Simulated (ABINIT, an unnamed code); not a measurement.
Computed results, one entry a study.

```json
{"subject": "Mg2Ge (Fm-3m): zone-centre phonons", "lattice_ang": [[0.0, 3.1292, 3.1292], [3.1292, 0.0, 3.1292], [3.1292, 3.1292, 0.0]], "atoms": [["Mg", 0.25, 0.25, 0.25], ["Mg", 0.75, 0.75, 0.75], ["Ge", 0.0, 0.0, 0.0]], "method": "DFT LDA, scalar-relativistic, plane waves, HGH norm-conserving pseudopotentials", "program": "ABINIT 10.8.3", "settings_of_one_run": "cutoff 30 Ha, 8×8×8 k-mesh, nonlocal form spherical harmonics, Gaussian occupations, smearing width 0.001 Ha, q point (0, 0, 0), tolvrs 1.00e-10", "notes": "The database entry behind the starting cell differs from later determinations by our own check (0.1 to 0.3 % short, probably kX units). The program’s warnings: Pseudopotential file pspxc: 1, not equal TO input ixc: 7 \n. These are harmonic frequencies at zero temperature: anharmonic shifts and linewidths and thermal expansion are left out. The HGH files keep few electrons and have no core correction, which is cheap but rough for Ge and Mg.", "results": {"space_group_after_relaxation": "Fm-3m", "volume_per_atom": "20.4 Å³", "gap_on_the_k_mesh": "0.0936 eV", "highest_optical_zone_centre_mode_no_lo_to_term": "258.4 cm⁻¹", "lowest_optical_zone_centre_mode": "217.7 cm⁻¹", "imaginary_optical_modes_at_the_zone_centre_no_q_mesh_in_this_session": "none"}}
```

Measured cost of this study's runs, whether or not they are used above (LDA, Mg2Ge, 3 atoms), on shared hosts:

| program | run | k-mesh | cutoff | hardware | wall time |
| --- | --- | --- | --- | --- | --- |
| unnamed code | SCF | 6×6×6 | 1142.9 eV | 4 threads of Arm Neoverse V2 | 0.89 s |
| unnamed code | cell relaxation | 8×8×8 | 1142.9 eV | 4 threads of Arm Neoverse V2 | 7.1 s |

Each time is that of one step. Some steps read the files of earlier runs, which need not all be listed here.

[Host names and launcher messages were left out of these logs when they were recorded.]

[Logs are printed without paths, hosts, clocks, repeated set-up lines and the standing remarks that a program may print on its own settings, such as how far it seeks lower states.]

[Hosts, paths, dates, database ids (printed as entryN), source tags and the programs' standing remarks are cut or masked in the printed files.]
